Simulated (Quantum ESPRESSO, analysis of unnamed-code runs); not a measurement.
## V_O in Na2MoO4 (Fd-3m): configuration coordinates (+1/0) (Quantum ESPRESSO)

The cell holds 55 atoms: 16 Na, 8 Mo and 31 O. Cell: a = 9.100 Å, b = 9.100 Å, c = 9.100 Å, α = 90.0°, β = 90.0°, γ = 90.0°. It derives from Na2MoO4. Nearest the centre at fractional (0.387, 0.613, 0.613): Mo20 at 2.11 Å, Na10 at 2.48 Å, Na14 at 2.48 Å, Na2 at 2.48 Å, O35 at 2.97 Å, O38 at 2.97 Å, O48 at 2.97 Å, O47 at 3.20 Å.

| Item | Value |
| --- | --- |
| method | Quantum ESPRESSO plane-wave DFT, PBEsol, GBRV 1.5 PBEsol potentials; relaxation of all atoms of a defect supercell at fixed charge in a uniform background (and 2 further levels or steps) |
| program | Quantum ESPRESSO 7.5 and analysis of the unnamed code runs 0.2.0 |
| settings of one run | cutoff 612.256 eV, 229 bands, valence Na: 9.0, O: 6.0, Mo: 14.0 e, potential kinds Na: us, O: us, Mo: us |
| cost | 10 runs, 81 min in all on 4 MPI ranks of Arm Neoverse V1, shared host (the runs of this entry) |
| notes | The program’s warnings: negative rho. These are differences at fixed charge from uncorrected cell energies; ions beyond the cell can’t answer, so in an ionic host they are too small. No level is placed here, since that needs the host’s edges and a correction. Limits: one start from small random displacements, which can miss a deeper distorted minimum; one cell of 55 atoms at the zone centre, images 9.1 Å apart; that one point can miss the host’s band edges, so a level near an edge may be bound by the sampling alone; PBEsol makes the gap too small and tends to spread out bound carriers. |
| ΔQ | 2.48 amu½ Å |
| relaxation energy of charge plus 1 | 0.32 eV |
| relaxation energy of charge 0 | 0.34 eV |
| Huang–Rhys factor of charge 0 | 16.1 |

The change of charge moves the atoms by ΔQ = 2.48 amu½ Å, and the cell's lattice takes up 0.32 eV (charge +1) and 0.34 eV (charge 0). From the minimum of charge 0 to that of charge +1 the largest moves are about 0.14 Å, by 3 Na atoms, 2.5 Å from the defect's centre.

[Hosts, paths, dates, database ids (printed as entryN), source tags and the programs' standing remarks are cut or masked in the printed files.]
